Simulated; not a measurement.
# AlN (F-43m): In_Al, q = 0

One charge state (0) of a substitutional impurity in AlN (F-43m), run in a cell of 54 host atoms with 1 Al taken out and 1 In put in.

Program: an electronic-structure code. Level of theory: plane-wave PAW DFT, r2SCAN; relaxation and single points of a defect supercell. Results are calculated unless marked as measured.

### Step 1. Set-up

The cell holds 54 atoms: 26 Al, 27 N and 1 In. Cell: a = 9.269 Å, b = 9.269 Å, c = 9.269 Å, α = 60.0°, β = 60.0°, γ = 60.0°. It derives from AlN (space group F-43m). Nearest the centre at fractional (0.333, 0.667, 0.667): In35 at 0.00 Å, N34 at 1.89 Å, N30 at 1.89 Å, N18 at 1.89 Å, N36 at 1.89 Å, Al23 at 3.09 Å, Al31 at 3.09 Å, Al5 at 3.09 Å.

Structure file:

```xyz
54
Lattice="0.0000 6.5542 6.5542 6.5542 0.0000 6.5542 6.5542 6.5542 0.0000" Properties=species:S:1:pos:R:3 pbc="T T T"
Al    0.0000    0.0000    0.0000
N     1.0924    1.0924    1.0924
Al    2.1847    2.1847    0.0000
N     3.2771    3.2771    1.0924
Al    4.3695    4.3695    0.0000
N     5.4618    5.4618    1.0924
Al    2.1847    0.0000    2.1847
N     3.2771    1.0924    3.2771
Al    4.3695    2.1847    2.1847
N     5.4618    3.2771    3.2771
Al    6.5542    4.3695    2.1847
N     7.6466    5.4618    3.2771
Al    4.3695    0.0000    4.3695
N     5.4618    1.0924    5.4618
Al    6.5542    2.1847    4.3695
N     7.6466    3.2771    5.4618
Al    8.7389    4.3695    4.3695
N     9.8313    5.4618    5.4618
Al    0.0000    2.1847    2.1847
N     1.0924    3.2771    3.2771
Al    2.1847    4.3695    2.1847
N     3.2771    5.4618    3.2771
Al    4.3695    6.5542    2.1847
N     5.4618    7.6466    3.2771
Al    2.1847    2.1847    4.3695
N     3.2771    3.2771    5.4618
Al    4.3695    4.3695    4.3695
N     5.4618    5.4618    5.4618
Al    6.5542    6.5542    4.3695
N     7.6466    7.6466    5.4618
Al    4.3695    2.1847    6.5542
N     5.4618    3.2771    7.6466
Al    6.5542    4.3695    6.5542
N     7.6466    5.4618    7.6466
In    8.7389    6.5542    6.5542
N     9.8313    7.6466    7.6466
Al    0.0000    4.3695    4.3695
N     1.0924    5.4618    5.4618
Al    2.1847    6.5542    4.3695
N     3.2771    7.6466    5.4618
Al    4.3695    8.7389    4.3695
N     5.4618    9.8313    5.4618
Al    2.1847    4.3695    6.5542
N     3.2771    5.4618    7.6466
Al    4.3695    6.5542    6.5542
N     5.4618    7.6466    7.6466
Al    6.5542    8.7389    6.5542
N     7.6466    9.8313    7.6466
Al    4.3695    4.3695    8.7389
N     5.4618    5.4618    9.8313
Al    6.5542    6.5542    8.7389
N     7.6466    7.6466    9.8313
Al    8.7389    8.7389    8.7389
N     9.8313    9.8313    9.8313
```

The host's dielectric constants go in as inputs: 4.64 for the electrons alone, 8.51 with the ions, computed on the host (DFPT, PBEsol, on the r2SCAN cell), and a cell off the functional's own equilibrium shifts the ionic part.

The cell's shortest repeat is 9.3 Å.

### Step 2. Relaxation, r2SCAN

Each atom starts 0.05 Å or so off its site in a random direction: a symmetric start keeps its symmetry, and would miss off-centre moves and Jahn–Teller distortions. Forces are taken at one point at (¼, ¼, ¼).

Input file q0.relax/input.yaml:

```yaml
crystal:
  lattice:
    - [0.0, 6.55418986, 6.55418986]
    - [6.55418986, 0.0, 6.55418986]
    - [6.55418986, 6.55418986, 0.0]
  atoms:
    - { symbol: Al, position: [0.0, 0.0, 0.0] }
    - { symbol: "N", position: [0.08333333, 0.08333333, 0.08333333] }
    - { symbol: Al, position: [0.0, 0.0, 0.33333333] }
    - { symbol: "N", position: [0.08333333, 0.08333333, 0.41666667] }
    - { symbol: Al, position: [0.0, 0.0, 0.66666667] }
    - { symbol: "N", position: [0.08333333, 0.08333333, 0.75] }
    - { symbol: Al, position: [0.0, 0.33333333, 0.0] }
    - { symbol: "N", position: [0.08333333, 0.41666667, 0.08333333] }
    - { symbol: Al, position: [0.0, 0.33333333, 0.33333333] }
    - { symbol: "N", position: [0.08333333, 0.41666667, 0.41666667] }
    - { symbol: Al, position: [0.0, 0.33333333, 0.66666667] }
    - { symbol: "N", position: [0.08333333, 0.41666667, 0.75] }
    - { symbol: Al, position: [0.0, 0.66666667, 0.0] }
    - { symbol: "N", position: [0.08333333, 0.75, 0.08333333] }
    - { symbol: Al, position: [0.0, 0.66666667, 0.33333333] }
    - { symbol: "N", position: [0.08333333, 0.75, 0.41666667] }
    - { symbol: Al, position: [0.0, 0.66666667, 0.66666667] }
    - { symbol: "N", position: [0.08333333, 0.75, 0.75] }
    - { symbol: Al, position: [0.33333333, 0.0, 0.0] }
    - { symbol: "N", position: [0.41666667, 0.08333333, 0.08333333] }
    - { symbol: Al, position: [0.33333333, 0.0, 0.33333333] }
    - { symbol: "N", position: [0.41666667, 0.08333333, 0.41666667] }
    - { symbol: Al, position: [0.33333333, 0.0, 0.66666667] }
    - { symbol: "N", position: [0.41666667, 0.08333333, 0.75] }
    - { symbol: Al, position: [0.33333333, 0.33333333, 0.0] }
    - { symbol: "N", position: [0.41666667, 0.41666667, 0.08333333] }
    - { symbol: Al, position: [0.33333333, 0.33333333, 0.33333333] }
    - { symbol: "N", position: [0.41666667, 0.41666667, 0.41666667] }
    - { symbol: Al, position: [0.33333333, 0.33333333, 0.66666667] }
    - { symbol: "N", position: [0.41666667, 0.41666667, 0.75] }
    - { symbol: Al, position: [0.33333333, 0.66666667, 0.0] }
    - { symbol: "N", position: [0.41666667, 0.75, 0.08333333] }
    - { symbol: Al, position: [0.33333333, 0.66666667, 0.33333333] }
    - { symbol: "N", position: [0.41666667, 0.75, 0.41666667] }
    - { symbol: In, position: [0.33333333, 0.66666667, 0.66666667] }
    - { symbol: "N", position: [0.41666667, 0.75, 0.75] }
    - { symbol: Al, position: [0.66666667, 0.0, 0.0] }
    - { symbol: "N", position: [0.75, 0.08333333, 0.08333333] }
    - { symbol: Al, position: [0.66666667, 0.0, 0.33333333] }
    - { symbol: "N", position: [0.75, 0.08333333, 0.41666667] }
    - { symbol: Al, position: [0.66666667, 0.0, 0.66666667] }
    - { symbol: "N", position: [0.75, 0.08333333, 0.75] }
    - { symbol: Al, position: [0.66666667, 0.33333333, 0.0] }
    - { symbol: "N", position: [0.75, 0.41666667, 0.08333333] }
    - { symbol: Al, position: [0.66666667, 0.33333333, 0.33333333] }
    - { symbol: "N", position: [0.75, 0.41666667, 0.41666667] }
    - { symbol: Al, position: [0.66666667, 0.33333333, 0.66666667] }
    - { symbol: "N", position: [0.75, 0.41666667, 0.75] }
    - { symbol: Al, position: [0.66666667, 0.66666667, 0.0] }
    - { symbol: "N", position: [0.75, 0.75, 0.08333333] }
    - { symbol: Al, position: [0.66666667, 0.66666667, 0.33333333] }
    - { symbol: "N", position: [0.75, 0.75, 0.41666667] }
    - { symbol: Al, position: [0.66666667, 0.66666667, 0.66666667] }
    - { symbol: "N", position: [0.75, 0.75, 0.75] }
  host:
    repeats: [3, 3, 3]
    atoms:
      - { symbol: Al, position: [0.0, 0.0, 0.0] }
      - { symbol: "N", position: [0.25, 0.25, 0.25] }
basis:
  ecutwfc: 500
  xc_grid: 2
hamiltonian:
  xc: r2scan
  pseudopotentials: { kind: paw, paw: { folder: soft_1 } }
kpoints:
  mp_grid: { grid: [1, 1, 1], shift: [0.25, 0.25, 0.25] }
scf:
  occupations: { method: fixed }
  max_iter: 60
output:
  forces: true
  charged_corrections:
    epsilon: 4.64
    static_epsilon: 8.51
    defect_position: [0.333333, 0.666667, 0.666667]
relax:
  f_tol: 0.02
  max_steps: 80
  random_displacement: { amplitude: 0.05, seed: 3252 }
checkpoint:
  write: "../q0.relax.run"
  compress: false
  write_wavefunctions: true
  write_every: 100000
```

On the command line:

```sh
$ dft run input.yaml --threads 4 --pin off --max-ram 7536MiB --backend cpu --events-out ev --progress --plain --runs-dir out
```

Numbers of over 12 decimals in the logs are rounded to 6 here.

The program printed:

```text
[... repeated set-up lines and file paths are left out, and long positions are rounded to six places ...]
Engine: dft, aarch64-unknown-linux-gnu
Pseudopotentials: kind: paw
Pseudopotential: Al, paw, valence charge 3, recommended cutoff 500 eV (meta_gga), soft_1/Al.paw
Pseudopotential: N, paw, valence charge 5, recommended cutoff 500 eV (meta_gga), soft_1/N.paw
Pseudopotential: In, paw, valence charge 13, recommended cutoff 500 eV (meta_gga), soft_1/In.paw
Functional definition: r2SCAN
  parameter k0 = 0.174
  parameter k1 = 0.065
  parameter a1 = 4.9479
  exchange = r2scan_x(k0 = k0, k1 = k1, a1 = a1)
  correlation = r2scan_c
Crystal: 54 atoms, lattice volume = 563.102 Å³
Basis set: ecut = 500 eV, 14331 PW (Γ), exchange–correlation on 144×144×144 points (8 copies of the dense FFT grid, shifted against one another)
Bands: 167, of which v1, the nominal top of the filled ones, is band 113 counted from 1 (112 counted from 0)
Symmetry: 1 space group operations
k-points: 1
Non-local potential: Al, projectors of the file, l = 0: 2, l = 1: 2, l = 2: 1
Non-local potential: N, projectors of the file, l = 0: 2, l = 1: 2, l = 2: 1
Non-local potential: In, projectors of the file, l = 0: 2, l = 1: 2, l = 2: 2, l = 3: 1
PAW form: soft (Blöchl's): semilocal exchange-correlation on the pseudo side does not see the compensation charge
PAW frozen core: Al, regenerated for the run's functional (the file was generated under x = pbe(κ = 0.804, μ = 0.219515), c = pbe(β = 0.066725))
PAW frozen core: N, regenerated for the run's functional (the file was generated under x = pbe(κ = 0.804, μ = 0.219515), c = pbe(β = 0.066725))
PAW frozen core: In, regenerated for the run's functional (the file was generated under x = pbe(κ = 0.804, μ = 0.219515), c = pbe(β = 0.066725))
PAW one-centre angular grid: Al, 302 points (default); XC on 160 Gauss nodes
PAW one-centre angular grid: N, 302 points (default); XC on 160 Gauss nodes
PAW one-centre angular grid: In, 590 points (default); XC on 160 Gauss nodes
Initial density: superposition of atomic densities (chi_scale 0.1, normalization cell, long waves kept (reshape's long-wave potential 0.20 eV rms))
Initial wavefunctions: pseudopotential atomic-orbital guess
Functional: x = r2scan, c = r2scan; τ floored in thin density (d = 2e-4 eV/Å³)
SCF iter   1: F=—  HF=-30158.272217 eV  |F-HF|=—  |Δ(HF+E_count)|=         —  Δρ=1.37e-1  dr2=1.30e2  dr2_τ=1.52e1  ethr=3.10e-3  ⟨swp⟩=5.0  Hψ=578  notcnv=0  defer=50
preconditioner: auto → Resta (q_TF=auto, 2.343 Å⁻¹)  ε∞=3.3  [insulator: Δε(μ)=5.607 eV  Ē_g=15.670 eV  n_scr=112 (ndim 8)  ℏωp=23.5 eV  f_vac=0.000  ε∞_Penn≈3.3]
SCF iter   2: F=—  HF=-30126.254650 eV  |F-HF|=—  |Δ(HF+E_count)|=    3.20e1  Δρ=4.78e-2  dr2=9.18e0  dr2_τ=2.77e0  ethr=3.10e-3  ⟨swp⟩=3.0  Hψ=335  notcnv=0  defer=50
SCF iter   3: F=—  HF=-30128.744225 eV  |F-HF|=—  |Δ(HF+E_count)|=    2.49e0  Δρ=2.41e-2  dr2=2.12e0  dr2_τ=1.16e-1  ethr=3.10e-3  ⟨swp⟩=3.0  Hψ=219  notcnv=0  defer=50
SCF iter   4: F=—  HF=-30129.024370 eV  |F-HF|=—  |Δ(HF+E_count)|=   2.80e-1  Δρ=2.38e-3  dr2=2.49e-2  dr2_τ=3.34e-3  ethr=9.37e-4  ⟨swp⟩=3.0  Hψ=282  notcnv=0  defer=50
SCF iter   5: F=—  HF=-30129.024520 eV  |F-HF|=—  |Δ(HF+E_count)|=   1.51e-4  Δρ=8.44e-4  dr2=3.47e-3  dr2_τ=5.07e-4  ethr=1.10e-5  ⟨swp⟩=3.0  Hψ=233  notcnv=0  defer=52
SCF iter   6: F=—  HF=-30129.024361 eV  |F-HF|=—  |Δ(HF+E_count)|=   1.59e-4  Δρ=2.59e-4  dr2=3.82e-4  dr2_τ=4.64e-5  ethr=1.53e-6  ⟨swp⟩=2.0  Hψ=232  notcnv=0  defer=52
SCF iter   7: F=—  HF=-30129.024372 eV  |F-HF|=—  |Δ(HF+E_count)|=   1.04e-5  Δρ=6.59e-5  dr2=2.29e-5  dr2_τ=1.88e-6  ethr=1.69e-7  ⟨swp⟩=2.0  Hψ=229  notcnv=0  defer=52
SCF iter   8: F=-30129.024374 eV  HF=-30129.024375 eV  |F-HF|=7.43e-7  |Δ(HF+E_count)|=   3.36e-6  Δρ=1.85e-5  dr2=1.83e-6  dr2_τ=2.11e-7  ethr=4.42e-9  ⟨swp⟩=4.0  Hψ=477  notcnv=0
SCF 1 converged in 8 iterations: F = -30129.024374 eV  dr2 = 1.83e-6
  greatest PAW one-centre occupation: 0.985 electrons in one spin orbital (limit 2), on the In atom at site 34 (counted from 0), in its partial waves of l = 2
relax step   1: F+E_penalty+E_count = -30129.02437439 eV  Δ(F+E_penalty+E_count) = +0.000e0 eV  max|allowed force component| = 5.293e0 eV/Å  Δτ_max = 0.0000 Å  (8 SCF iters, dr2 threshold 1.00e-5 eV, accepted)
[... the SCF cycles and remarks between the steps are left out from here to the last step ...]
relax step   2: F+E_penalty+E_count = -30132.46681299 eV  Δ(F+E_penalty+E_count) = -3.442e0 eV  max|allowed force component| = 1.468e0 eV/Å  Δτ_max = 0.1722 Å  (6 SCF iters, dr2 threshold 1.00e-4 eV, accepted)
relax step   3: F+E_penalty+E_count = -30133.08665276 eV  Δ(F+E_penalty+E_count) = -6.198e-1 eV  max|allowed force component| = 9.160e-2 eV/Å  Δτ_max = 0.0607 Å  (5 SCF iters, dr2 threshold 1.00e-4 eV, accepted)
relax step   4: F+E_penalty+E_count = -30133.08878075 eV  Δ(F+E_penalty+E_count) = -2.128e-3 eV  max|allowed force component| = 3.142e-2 eV/Å  Δτ_max = 0.0058 Å  (5 SCF iters, dr2 threshold 5.24e-7 eV, accepted)
SCF iter   1: F=—  HF=-30133.089249 eV  |F-HF|=—  |Δ(HF+E_count)|=         —  Δρ=1.24e-4  dr2=1.09e-4  dr2_τ=1.46e-4  ethr=3.94e-7  ⟨swp⟩=4.0  Hψ=334  notcnv=0  defer=51
SCF iter   2: F=—  HF=-30133.089239 eV  |F-HF|=—  |Δ(HF+E_count)|=   1.01e-5  Δρ=5.53e-5  dr2=2.13e-5  dr2_τ=7.81e-7  ethr=4.82e-8  ⟨swp⟩=2.0  Hψ=261  notcnv=0  defer=50
SCF iter   3: F=—  HF=-30133.089008 eV  |F-HF|=—  |Δ(HF+E_count)|=   2.31e-4  Δρ=1.93e-5  dr2=2.02e-6  dr2_τ=2.93e-7  ethr=9.41e-9  ⟨swp⟩=2.0  Hψ=198  notcnv=0  defer=50
SCF iter   4: F=—  HF=-30133.089008 eV  |F-HF|=—  |Δ(HF+E_count)|=   1.56e-7  Δρ=5.77e-6  dr2=2.46e-7  dr2_τ=2.13e-8  ethr=8.95e-10  ⟨swp⟩=2.0  Hψ=228  notcnv=0  defer=50
SCF iter   5: F=-30133.089008 eV  HF=-30133.089008 eV  |F-HF|=1.05e-8  |Δ(HF+E_count)|=   8.27e-9  Δρ=2.01e-6  dr2=2.40e-8  dr2_τ=4.25e-9  ethr=4.42e-11  ⟨swp⟩=4.0  Hψ=477  notcnv=0
SCF 5 converged in 5 iterations: F = -30133.089008 eV  dr2 = 2.40e-8
relax step   5: F+E_penalty+E_count = -30133.08900788 eV  Δ(F+E_penalty+E_count) = -2.271e-4 eV  max|allowed force component| = 4.605e-3 eV/Å  Δτ_max = 0.0011 Å  (5 SCF iters, accepted)
NSCF: frozen V_eff on 1 k-points
the band table was solved once a step of the walk had ended and its energy, with any forces and stress, was formed, with the checks that follow a solve (976 applications of the Hamiltonian). They found nothing against the state; [...]
iter 1 solved again at ethr=1.06e-11 eV; its pass at ethr=3.10e-3 eV (dr2=2.39e-8 eV) is discarded
SCF iter   1: F=—  HF=-30133.089008 eV  |F-HF|=—  |Δ(HF+E_count)|=         —  Δρ=2.01e-6  dr2=2.40e-8  dr2_τ=4.24e-9  ethr=1.06e-11  ⟨swp⟩=1.0  Hψ=467  notcnv=0
SCF iter   2: F=-30133.089008 eV  HF=-30133.089008 eV  |F-HF|=8.29e-10  |Δ(HF+E_count)|=   1.46e-9  Δρ=7.86e-7  dr2=4.03e-9  dr2_τ=5.75e-10  ethr=1.06e-11  ⟨swp⟩=3.0  Hψ=395  notcnv=0
SCF 6 converged in 2 iterations: F = -30133.089008 eV  dr2 = 4.03e-9
NSCF: frozen V_eff on 1 k-points
the band table was solved once a step of the walk had ended and its energy, with any forces and stress, was formed, with the checks that follow a solve (655 applications of the Hamiltonian). They found nothing against the state; [...]
SCF converged after 2 iterations
Free energy (F): -30133.089008 eV
Harris-Foulkes:  -30133.089008 eV  (|F-HF|=8.29e-10)
Internal energy: -30133.089008 eV  (E = F + TS)
E sigma→0 (E₀):  -30133.089008 eV
Fermi energy:    7.178974 eV
--- Per-component energies (eV) ---
  E_band       = 324.276813
  E_kinetic    = 4474.853610
  E_local      = -7046.397746  (includes V_loc(G=0)·N_el)
  E_nonlocal   = 1497.985470
  E_hartree    = 2713.244073
  E_xc         = -2698.340466
  E_vxc        = -3247.668926  (∫ρ·V_xc dr)
  E_paw        = -20100.665716  (= ΣΔE_a)
  E_vpaw       = -955.478807  (= ΣTr[D̂ρ^β])
  E_aug_tail   = -0.000288  (compensation charges beyond the density's cutoff)
  E_vtau       = 174.495162  (kinetic-family band-sum trace: ∫τ·v_τ [+ j·A + Jᵃ·Aᵃ] dr)
  E_ewald      = -8972.372435
  E_core_change = -1.395511  (= ΣΔE_core)
  E_smearing   = -0.000000  (= −TS)
  E_closure    = -0.000000  (closes the sum)
  Σ components = -30133.089008   (vs F -30133.089008, Δ=0.00e0)
--- Forces (eV/Å), atoms counted from 1 ---
  atom   1  Al    -0.00008486     0.00191569    -0.00226795
  atom   2  N     -0.00004000    -0.00048806     0.00016285
  [... 2 atoms left out ...]
  atom   5  Al    -0.00128004     0.00038039    -0.00377967
  [... 7 atoms left out ...]
  atom  13  Al    -0.00145172     0.00011942     0.00108282
  [... 4 atoms left out ...]
  atom  18  N      0.00300775    -0.00026830    -0.00098765
  [... 4 atoms left out ...]
  atom  23  Al     0.00114508    -0.00037219    -0.00224248
  [... 6 atoms left out ...]
  atom  30  N     -0.00031498     0.00161840     0.00068464
  atom  31  Al    -0.00284509    -0.00082602    -0.00244377
  [... 2 atoms left out ...]
  atom  34  N     -0.00063182     0.00177903     0.00344958
  atom  35  In    -0.00107953    -0.00022634     0.00161787
  atom  36  N      0.00161915     0.00075739     0.00066373
  [... 16 atoms left out ...]
  atom  53  Al    -0.00055285     0.00148674    -0.00275592
  [... 1 atom left out ...]
  max |Σ_I F_I| component: 2.12e-2 eV/Å
--- Band table (eV) ---
  k-point 0: bands = ["-8.6542", "-7.9639", "-7.7150", "-7.7149", [... 159 left out ...] "18.3629", "18.4088", "18.9570", "19.0977"]
--- Relaxed structure (5 steps of the walk, 5 accepted, 0 SCFs on fresh bases) ---
  F+E_penalty+E_count = -30133.08900788 eV   max|allowed force component| = 4.605e-3 eV/Å
  atoms:
    - { symbol: Al, position: [0.000541, 0.000275, -0.001385] }
    - { symbol: N, position: [0.084174, 0.083849, 0.082208] }
    [... 2 atoms left out ...]
    - { symbol: Al, position: [-0.003374, 0.003359, 0.665712] }
    [... 7 atoms left out ...]
    - { symbol: Al, position: [-0.003401, 0.667373, 0.001705] }
    [... 4 atoms left out ...]
    - { symbol: N, position: [0.059371, 0.758452, 0.756798] }
    [... 4 atoms left out ...]
    - { symbol: Al, position: [0.334183, 0.003920, 0.665773] }
    [... 6 atoms left out ...]
    - { symbol: N, position: [0.425179, 0.392626, 0.756805] }
    - { symbol: Al, position: [0.334151, 0.667416, 0.002316] }
    [... 2 atoms left out ...]
    - { symbol: N, position: [0.425155, 0.758435, 0.391041] }
    - { symbol: In, position: [0.334334, 0.667599, 0.666024] }
    - { symbol: N, position: [0.426225, 0.759450, 0.757841] }
    [... 16 atoms left out ...]
    - { symbol: Al, position: [0.670688, 0.667407, 0.665758] }
    [... 1 atom left out ...]
```

Wall time 44 s (4 threads of Arm Neoverse V1, shared host); peak memory 1.2 GiB; 2.8 min of CPU time.

Step by step:

| step | energy less that of the first step (eV) | largest force component (eV/Å) |
| --- | --- | --- |
| 1 | 0.0000 | 5.2929 |
| 2 | -3.4424 | 1.4682 |
| 3 | -4.0623 | 0.0916 |
| 4 | -4.0644 | 0.0314 |
| 5 | -4.0646 | 0.0046 |

The atoms that moved most (Å, from the sites as typed, ahead of the random displacement, the mean shift of all atoms taken out):

| atom | dx | dy | dz | length |
| --- | --- | --- | --- | --- |
| N36 | 0.118 | 0.118 | 0.118 | 0.204 |
| N18 | 0.104 | -0.109 | -0.108 | 0.186 |
| N30 | -0.108 | 0.104 | -0.109 | 0.186 |
| N34 | -0.108 | -0.108 | 0.104 | 0.185 |
| Al31 | 0.025 | 0.025 | 0.004 | 0.035 |
| Al29 | -0.025 | 0.001 | -0.025 | 0.035 |
| Al23 | 0.024 | 0.004 | 0.025 | 0.035 |
| Al53 | 0.003 | 0.024 | 0.024 | 0.035 |

The largest force component ends at 0.0046 eV/Å, within the tolerance of 0.02 eV/Å. The energy fell by 4.06 eV, counted from the randomly displaced start.

Neighbours of In35 at the end:

| atom | distance (Å) |
| --- | --- |
| N18 | 2.081 |
| N30 | 2.081 |
| N34 | 2.081 |
| N36 | 2.085 |
| Al31 | 3.115 |
| Al23 | 3.116 |
| Al53 | 3.116 |
| Al25 | 3.121 |
| Al13 | 3.121 |
| Al47 | 3.121 |
| Al5 | 3.121 |
| Al21 | 3.121 |
| Al51 | 3.121 |
| Al17 | 3.133 |
| Al29 | 3.133 |
| Al33 | 3.133 |

(Part 1 of 2 ends here.)

[Logs are printed without paths, hosts, clocks, repeated set-up lines and the standing remarks that a program may print on its own settings, such as how far it seeks lower states.]

[Hosts, paths, dates, database ids (printed as entryN), source tags and the programs' standing remarks are cut or masked in the printed files.]

[A defect's name tells the site on which it was built; relaxed atoms can leave that site.]

[For some hosts the program warned that the k-mesh of the response run may be too coarse for force constants and the static dielectric constant; such warnings are not shown here.]
